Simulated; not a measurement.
# Sn_Ca (+2) in a 54-atom cell of CaO (Fm-3m)

How does the lattice of CaO (Fm-3m) respond to Sn_Ca at charge +2, and which states lie at the filling edge? The model is a cell of 54 host atoms with 1 Ca taken out and 1 Sn put in.

Calculated with an electronic-structure code; plane-wave PAW DFT, r2SCAN; relaxation and single points of a defect supercell at fixed charge in a uniform background.

## (1) Set-up

The cell holds 54 atoms: 26 Ca, 27 O and 1 Sn. Cell: a = 10.173 Å, b = 10.173 Å, c = 10.173 Å, α = 60.0°, β = 60.0°, γ = 60.0°. It derives from CaO (space group Fm-3m). Nearest the centre at fractional (0.667, 0.667, 0.333): Sn51 at 0.00 Å, O28 at 2.40 Å, O44 at 2.40 Å, O32 at 2.40 Å, O34 at 2.40 Å, O46 at 2.40 Å, O50 at 2.40 Å, Ca21 at 3.39 Å. The cell carries charge +2.

Structure file:

```xyz
54
Lattice="0.0000 7.1931 7.1931 7.1931 0.0000 7.1931 7.1931 7.1931 0.0000" Properties=species:S:1:pos:R:3 pbc="T T T"
Ca    0.0000    0.0000    0.0000
O     2.3977    2.3977    2.3977
Ca    2.3977    2.3977    0.0000
O     4.7954    4.7954    2.3977
Ca    4.7954    4.7954    0.0000
O     7.1931    7.1931    2.3977
Ca    2.3977    0.0000    2.3977
O     4.7954    2.3977    4.7954
Ca    4.7954    2.3977    2.3977
O     7.1931    4.7954    4.7954
Ca    7.1931    4.7954    2.3977
O     9.5908    7.1931    4.7954
Ca    4.7954    0.0000    4.7954
O     7.1931    2.3977    7.1931
Ca    7.1931    2.3977    4.7954
O     9.5908    4.7954    7.1931
Ca    9.5908    4.7954    4.7954
O    11.9885    7.1931    7.1931
Ca    0.0000    2.3977    2.3977
O     2.3977    4.7954    4.7954
Ca    2.3977    4.7954    2.3977
O     4.7954    7.1931    4.7954
Ca    4.7954    7.1931    2.3977
O     7.1931    9.5908    4.7954
Ca    2.3977    2.3977    4.7954
O     4.7954    4.7954    7.1931
Ca    4.7954    4.7954    4.7954
O     7.1931    7.1931    7.1931
Ca    7.1931    7.1931    4.7954
O     9.5908    9.5908    7.1931
Ca    4.7954    2.3977    7.1931
O     7.1931    4.7954    9.5908
Ca    7.1931    4.7954    7.1931
O     9.5908    7.1931    9.5908
Ca    9.5908    7.1931    7.1931
O    11.9885    9.5908    9.5908
Ca    0.0000    4.7954    4.7954
O     2.3977    7.1931    7.1931
Ca    2.3977    7.1931    4.7954
O     4.7954    9.5908    7.1931
Ca    4.7954    9.5908    4.7954
O     7.1931   11.9885    7.1931
Ca    2.3977    4.7954    7.1931
O     4.7954    7.1931    9.5908
Ca    4.7954    7.1931    7.1931
O     7.1931    9.5908    9.5908
Ca    7.1931    9.5908    7.1931
O     9.5908   11.9885    9.5908
Ca    4.7954    4.7954    9.5908
O     7.1931    7.1931   11.9885
Sn    7.1931    7.1931    9.5908
O     9.5908    9.5908   11.9885
Ca    9.5908    9.5908    9.5908
O    11.9885   11.9885   11.9885
```

Known beforehand: the electronic dielectric constant, 3.85, and the static one, 16.67, computed on the host (DFPT, PBEsol, on the r2SCAN cell), and a cell off the functional's own equilibrium shifts the ionic part.

The cell's shortest repeat is 10.2 Å.

## (2) Geometry, r2SCAN

Random displacements of about 0.05 Å break the site symmetry at the start, so that the relaxation can reach a distorted minimum if there is one. Forces are taken at one point at (¼, ¼, ¼). The cell holds 2 electrons fewer than the neutral one, with a uniform background that keeps it neutral on the whole.

File qp2.relax/input.yaml:

```yaml
crystal:
  lattice:
    - [0.0, 2.39769239, 2.39769239]
    - [2.39769239, 0.0, 2.39769239]
    - [2.39769239, 2.39769239, 0.0]
  atoms:
    - { symbol: Ca, position: [0.0, 0.0, 0.0] }
    - { symbol: O, position: [0.5, 0.5, 0.5] }
  supercell: [3, 3, 3]
  defects: [{ substitution: { at: 50, symbol: Sn } }]
total_charge: 2
basis:
  ecutwfc: 500
  xc_grid: 2
hamiltonian:
  xc: r2scan
  pseudopotentials: { kind: paw, paw: { folder: soft_1 } }
kpoints:
  mp_grid: { grid: [1, 1, 1], shift: [0.25, 0.25, 0.25] }
scf:
  occupations: { method: fixed }
  max_iter: 100
output:
  forces: true
  charged_corrections: { epsilon: 3.85, static_epsilon: 16.67 }
relax:
  f_tol: 0.02
  max_steps: 80
  random_displacement: { amplitude: 0.05, seed: 3678 }
checkpoint:
  write: "../qp2.relax.run"
  compress: false
  write_wavefunctions: true
  write_every: 100000
```

Started as:

```console
> dft run input.yaml --threads 4 --pin off --max-ram 15073MiB --backend cpu --events-out ev --progress --plain --runs-dir out
```

Numbers of over 12 decimals in the logs are rounded to 6 here.

Output:

```text
[... repeated set-up lines and file paths are left out, and long positions are rounded to six places ...]
Engine: dft, aarch64-unknown-linux-gnu
Pseudopotentials: kind: paw
Pseudopotential: Ca, paw, valence charge 10, recommended cutoff 500 eV (meta_gga), soft_1/Ca.paw
Pseudopotential: O, paw, valence charge 6, recommended cutoff 500 eV (meta_gga), soft_1/O.paw
Pseudopotential: Sn, paw, valence charge 14, recommended cutoff 500 eV (meta_gga), soft_1/Sn.paw
Functional definition: r2SCAN
  parameter k0 = 0.174
  parameter k1 = 0.065
  parameter a1 = 4.9479
  exchange = r2scan_x(k0 = k0, k1 = k1, a1 = a1)
  correlation = r2scan_c
Crystal: 54 atoms, lattice volume = 744.345 Å³
Basis set: ecut = 500 eV, 18883 PW (Γ), exchange–correlation on 150×150×150 points (8 copies of the dense FFT grid, shifted against one another)
Bands: 271, of which v1, the nominal top of the filled ones, is band 217 counted from 1 (216 counted from 0)
Symmetry: 1 space group operations
k-points: 1
Non-local potential: Ca, projectors of the file, l = 0: 3, l = 1: 2, l = 2: 2
Non-local potential: O, projectors of the file, l = 0: 2, l = 1: 2, l = 2: 1
Non-local potential: Sn, projectors of the file, l = 0: 2, l = 1: 2, l = 2: 2, l = 3: 1
PAW form: soft (Blöchl's): semilocal exchange-correlation on the pseudo side does not see the compensation charge
PAW frozen core: Ca, regenerated for the run's functional (the file was generated under x = pbe(κ = 0.804, μ = 0.219515), c = pbe(β = 0.066725))
PAW frozen core: O, regenerated for the run's functional (the file was generated under x = pbe(κ = 0.804, μ = 0.219515), c = pbe(β = 0.066725))
PAW frozen core: Sn, regenerated for the run's functional (the file was generated under x = pbe(κ = 0.804, μ = 0.219515), c = pbe(β = 0.066725))
PAW one-centre angular grid: Ca, 302 points (default); XC on 160 Gauss nodes
PAW one-centre angular grid: O, 302 points (default); XC on 160 Gauss nodes
PAW one-centre angular grid: Sn, 590 points (default); XC on 160 Gauss nodes
Initial density: superposition of atomic densities (chi_scale 0.1, normalization cell, long waves kept (reshape's long-wave potential 0.19 eV rms))
Initial wavefunctions: pseudopotential atomic-orbital guess
Functional: x = r2scan, c = r2scan; τ floored in thin density (d = 2e-4 eV/Å³)
SCF iter   1: F=—  HF=-68881.562980 eV  |F-HF|=—  |Δ(HF+E_count)|=         —  Δρ=8.58e-2  dr2=6.71e1  dr2_τ=1.34e0  ethr=3.10e-3  ⟨swp⟩=5.0  Hψ=833  notcnv=0  defer=54
preconditioner: auto → Resta (q_TF=auto, 2.494 Å⁻¹)  ε∞=3.1  [insulator: Δε(μ)=3.115 eV  Ē_g=18.357 eV  n_scr=180 (ndim 8)  ℏωp=26.6 eV  f_vac=0.000  ε∞_Penn≈3.1]
SCF iter   2: F=—  HF=-68870.529938 eV  |F-HF|=—  |Δ(HF+E_count)|=    1.10e1  Δρ=3.70e-2  dr2=1.40e1  dr2_τ=1.33e0  ethr=3.10e-3  ⟨swp⟩=5.0  Hψ=812  notcnv=0  defer=52
SCF iter   3: F=—  HF=-68869.379430 eV  |F-HF|=—  |Δ(HF+E_count)|=    1.15e0  Δρ=1.89e-2  dr2=2.70e0  dr2_τ=2.44e-1  ethr=3.10e-3  ⟨swp⟩=4.0  Hψ=407  notcnv=0  defer=51
SCF iter   4: F=—  HF=-68869.843942 eV  |F-HF|=—  |Δ(HF+E_count)|=   4.65e-1  Δρ=5.44e-3  dr2=1.93e-1  dr2_τ=1.50e-2  ethr=6.21e-4  ⟨swp⟩=4.0  Hψ=423  notcnv=0  defer=53
SCF iter   5: F=—  HF=-68869.909882 eV  |F-HF|=—  |Δ(HF+E_count)|=   6.59e-2  Δρ=1.79e-3  dr2=2.42e-2  dr2_τ=2.21e-3  ethr=4.44e-5  ⟨swp⟩=7.0  Hψ=424  notcnv=0  defer=52
SCF iter   6: F=—  HF=-68869.909659 eV  |F-HF|=—  |Δ(HF+E_count)|=   2.23e-4  Δρ=1.21e-3  dr2=1.02e-2  dr2_τ=1.02e-3  ethr=5.58e-6  ⟨swp⟩=5.0  Hψ=417  notcnv=0  defer=52
SCF iter   7: F=—  HF=-68869.908558 eV  |F-HF|=—  |Δ(HF+E_count)|=   1.10e-3  Δρ=2.55e-4  dr2=3.60e-4  dr2_τ=4.21e-5  ethr=2.34e-6  ⟨swp⟩=2.0  Hψ=400  notcnv=0  defer=52
SCF iter   8: F=—  HF=-68869.910115 eV  |F-HF|=—  |Δ(HF+E_count)|=   1.56e-3  Δρ=1.51e-4  dr2=1.40e-4  dr2_τ=1.66e-5  ethr=8.29e-8  ⟨swp⟩=2.0  Hψ=332  notcnv=0  defer=52
SCF iter   9: F=-68869.910103 eV  HF=-68869.910102 eV  |F-HF|=1.21e-7  |Δ(HF+E_count)|=   1.27e-5  Δρ=3.11e-5  dr2=3.74e-6  dr2_τ=6.85e-7  ethr=2.30e-9  ⟨swp⟩=3.0  Hψ=895  notcnv=0
SCF 1 converged in 9 iterations: F = -68869.910103 eV  dr2 = 3.74e-6
  greatest PAW one-centre occupation: 0.995 electrons in one spin orbital (limit 2), on the Ca atom at site 30 (counted from 0), in its partial waves of l = 0
relax step   1: F+E_penalty+E_count = -68869.91010250 eV  Δ(F+E_penalty+E_count) = +0.000e0 eV  max|allowed force component| = 2.675e0 eV/Å  Δτ_max = 0.0000 Å  (9 SCF iters, dr2 threshold 1.00e-5 eV, accepted)
[... the SCF cycles and remarks between the steps are left out from here to the last step ...]
relax step   2: F+E_penalty+E_count = -68872.32878728 eV  Δ(F+E_penalty+E_count) = -2.419e0 eV  max|allowed force component| = 1.003e0 eV/Å  Δτ_max = 0.1948 Å  (7 SCF iters, dr2 threshold 1.00e-4 eV, accepted)
relax step   3: F+E_penalty+E_count = -68872.93481608 eV  Δ(F+E_penalty+E_count) = -6.060e-1 eV  max|allowed force component| = 2.417e-1 eV/Å  Δτ_max = 0.1174 Å  (6 SCF iters, dr2 threshold 6.29e-5 eV, accepted)
relax step   4: F+E_penalty+E_count = -68872.95907018 eV  Δ(F+E_penalty+E_count) = -2.425e-2 eV  max|allowed force component| = 3.078e-2 eV/Å  Δτ_max = 0.0251 Å  (6 SCF iters, dr2 threshold 3.65e-6 eV, accepted)
SCF iter   1: F=—  HF=-68872.957472 eV  |F-HF|=—  |Δ(HF+E_count)|=         —  Δρ=1.81e-4  dr2=2.23e-4  dr2_τ=2.14e-3  ethr=5.64e-7  ⟨swp⟩=5.0  Hψ=541  notcnv=0  defer=51
SCF iter   2: F=—  HF=-68872.957967 eV  |F-HF|=—  |Δ(HF+E_count)|=   4.95e-4  Δρ=8.59e-5  dr2=4.40e-5  dr2_τ=5.42e-6  ethr=5.14e-8  ⟨swp⟩=2.0  Hψ=507  notcnv=0  defer=51
SCF iter   3: F=—  HF=-68872.959404 eV  |F-HF|=—  |Δ(HF+E_count)|=   1.44e-3  Δρ=3.81e-5  dr2=8.59e-6  dr2_τ=1.49e-6  ethr=1.01e-8  ⟨swp⟩=2.0  Hψ=410  notcnv=0  defer=47
SCF iter   4: F=—  HF=-68872.959404 eV  |F-HF|=—  |Δ(HF+E_count)|=   5.65e-7  Δρ=1.11e-5  dr2=5.64e-7  dr2_τ=1.03e-7  ethr=1.98e-9  ⟨swp⟩=2.0  Hψ=327  notcnv=0  defer=47
SCF iter   5: F=-68872.959404 eV  HF=-68872.959404 eV  |F-HF|=1.31e-8  |Δ(HF+E_count)|=   2.40e-7  Δρ=2.36e-6  dr2=4.77e-8  dr2_τ=7.95e-9  ethr=2.30e-11  ⟨swp⟩=5.0  Hψ=901  notcnv=0
SCF 5 converged in 5 iterations: F = -68872.959404 eV  dr2 = 4.77e-8
relax step   5: F+E_penalty+E_count = -68872.95940389 eV  Δ(F+E_penalty+E_count) = -3.337e-4 eV  max|allowed force component| = 2.219e-3 eV/Å  Δτ_max = 0.0025 Å  (5 SCF iters, accepted)
NSCF: frozen V_eff on 1 k-points
the band table was solved once a step of the walk had ended and its energy, with any forces and stress, was formed, with the checks that follow a solve (1243 applications of the Hamiltonian). They found nothing against the state; [...]
iter 1 solved again at ethr=1.09e-11 eV; its pass at ethr=3.10e-3 eV (dr2=4.75e-8 eV) is discarded
SCF iter   1: F=—  HF=-68872.959404 eV  |F-HF|=—  |Δ(HF+E_count)|=         —  Δρ=2.36e-6  dr2=4.77e-8  dr2_τ=7.95e-9  ethr=1.09e-11  ⟨swp⟩=1.0  Hψ=753  notcnv=0
SCF iter   2: F=-68872.959404 eV  HF=-68872.959404 eV  |F-HF|=1.56e-9  |Δ(HF+E_count)|=   1.54e-9  Δρ=1.21e-6  dr2=1.23e-8  dr2_τ=1.07e-9  ethr=1.09e-11  ⟨swp⟩=4.0  Hψ=686  notcnv=0
SCF 6 converged in 2 iterations: F = -68872.959404 eV  dr2 = 1.23e-8
NSCF: frozen V_eff on 1 k-points
the band table was solved once a step of the walk had ended and its energy, with any forces and stress, was formed, with the checks that follow a solve (886 applications of the Hamiltonian). They found nothing against the state; [...]
SCF converged after 2 iterations
Free energy (F): -68872.959404 eV
Harris-Foulkes:  -68872.959404 eV  (|F-HF|=1.56e-9)
Internal energy: -68872.959404 eV  (E = F + TS)
E sigma→0 (E₀):  -68872.959404 eV
Fermi energy:    7.515088 eV
--- Per-component energies (eV) ---
  E_band       = -3002.651729
  E_kinetic    = 11401.954874
  E_local      = -24523.543604  (includes V_loc(G=0)·N_el)
  E_nonlocal   = 3864.950754
  E_hartree    = 8358.625110
  E_xc         = -5371.473973
  E_vxc        = -7570.579990  (∫ρ·V_xc dr)
  E_paw        = -31491.422412  (= ΣΔE_a)
  E_vpaw       = -3358.416415  (= ΣTr[D̂ρ^β])
  E_aug_tail   = 0.007396  (compensation charges beyond the density's cutoff)
  E_vtau       = 465.724401  (kinetic-family band-sum trace: ∫τ·v_τ [+ j·A + Jᵃ·Aᵃ] dr)
  E_ewald      = -31106.193156
  E_core_change = -5.864393  (= ΣΔE_core)
  E_smearing   = -0.000000  (= −TS)
  E_closure    = 0.000000  (closes the sum)
  E_deformation_potential = 38.661154  (in the stress; not in F)
  Σ components = -68872.959404   (vs F -68872.959404, Δ=0.00e0)
--- Forces (eV/Å), atoms counted from 1 ---
  atom   1  Ca    -0.00038876     0.00009553     0.00145983
  atom   2  O      0.00020303     0.00070466     0.00083021
  [... 25 atoms left out ...]
  atom  28  O      0.00049561     0.00135862     0.00193222
  [... 3 atoms left out ...]
  atom  32  O     -0.00077990     0.00193567     0.00104274
  atom  33  Ca    -0.00015270    -0.00175317    -0.00059299
  atom  34  O     -0.00225447     0.00083638     0.00008000
  atom  35  Ca     0.00136175     0.00140167    -0.00041815
  [... 8 atoms left out ...]
  atom  44  O      0.00068334     0.00008712     0.00125116
  atom  45  Ca    -0.00242345     0.00103181    -0.00082121
  atom  46  O      0.00020930    -0.00088614    -0.00062018
  [... 3 atoms left out ...]
  atom  50  O     -0.00086967     0.00028417    -0.00121911
  atom  51  Sn    -0.00018329     0.00040442     0.00188861
  [... 3 atoms left out ...]
  max |Σ_I F_I| component: 4.68e-2 eV/Å
--- Charged-cell corrections in eV (Makov–Payne, q = +2.000 e, ε = 16.670) ---
  F (periodic)     = -68872.959404  (uncorrected; the corrections below are reported, never added to it)
  E_corr1          = +0.550589  (monopole, q²α_M/2εL)
  F Makov-Payne    = -68872.408815  (F + E_corr1; no measured alignment; for a localised charge, not one spread in a band: unchecked)
  no potential alignment in this run, which stands beside a crystal: run the host's input off dft write-host-input, and read the two finished runs by dft place-levels (neither reads a slab, a wire or a sheet, whose cell leaves a vacuum)
--- Band table (eV) ---
  k-point 0: bands = ["-31.6119", "-31.5733", "-31.5721", "-31.5719", [... 263 left out ...] "15.8443", "16.0000", "16.0001", "16.0345"]
--- Relaxed structure (5 steps of the walk, 5 accepted, 0 SCFs on fresh bases) ---
  F+E_penalty+E_count = -68872.95940389 eV   max|allowed force component| = 2.219e-3 eV/Å
  atoms:
    - { symbol: Ca, position: [0.002647, 0.001720, -0.002183] }
    - { symbol: O, position: [0.167676, 0.166782, 0.165047] }
    [... 25 atoms left out ...]
    - { symbol: O, position: [0.517995, 0.517135, 0.482473] }
    [... 3 atoms left out ...]
    - { symbol: O, position: [0.517990, 0.816281, 0.183353] }
    - { symbol: Ca, position: [0.332221, 0.666678, 0.332877] }
    - { symbol: O, position: [0.518049, 0.816344, 0.482531] }
    - { symbol: Ca, position: [0.332203, 0.666730, 0.668350] }
    [... 8 atoms left out ...]
    - { symbol: O, position: [0.817125, 0.517144, 0.183365] }
    - { symbol: Ca, position: [0.667576, 0.331333, 0.332893] }
    - { symbol: O, position: [0.817195, 0.517213, 0.482505] }
    [... 3 atoms left out ...]
    - { symbol: O, position: [0.817178, 0.816331, 0.183408] }
    - { symbol: Sn, position: [0.667572, 0.666735, 0.332949] }
    [... 3 atoms left out ...]
```

Wall time 1.7 min (4 threads of Arm Neoverse V1, shared host); peak memory 1.9 GiB; 6.6 min of CPU time.

Step by step:

```tsv
step	energy less that of the first step (eV)	largest force component (eV/Å)
1	0.0000	2.6747
2	-2.4187	1.0030
3	-3.0247	0.2417
4	-3.0490	0.0308
5	-3.0493	0.0022
```

The atoms that moved most (Å, from the sites as typed, ahead of the random displacement, the mean shift of all atoms taken out):

```tsv
atom	dx	dy	dz	length
O46	0.000	-0.246	0.000	0.246
O50	0.001	0.000	-0.246	0.246
O44	0.246	0.000	-0.001	0.246
O32	0.000	0.245	-0.001	0.245
O34	-0.245	0.000	0.000	0.245
O28	0.000	-0.001	0.245	0.245
Ca19	0.001	-0.025	0.001	0.025
Ca7	-0.024	0.001	0.001	0.024
```

The largest force component ends at 0.0022 eV/Å, within the tolerance of 0.02 eV/Å. The energy fell by 3.05 eV, counted from the randomly displaced start.

Neighbours of Sn51 at the end:

```tsv
atom	distance (Å)
O44	2.152
O28	2.152
O32	2.152
O46	2.152
O34	2.152
O50	2.152
Ca35	3.412
Ca21	3.412
Ca47	3.412
Ca37	3.412
Ca33	3.412
Ca9	3.412
Ca13	3.412
Ca45	3.412
Ca49	3.412
Ca39	3.412
```

(Part 1 of 2 ends here.)

[Logs are printed without paths, hosts, clocks, repeated set-up lines and the standing remarks that a program may print on its own settings, such as how far it seeks lower states.]

[Hosts, paths, dates, database ids (printed as entryN), source tags and the programs' standing remarks are cut or masked in the printed files.]

[A defect's name tells the site on which it was built; relaxed atoms can leave that site.]

[For some hosts the program warned that the k-mesh of the response run may be too coarse for force constants and the static dielectric constant; such warnings are not shown here.]
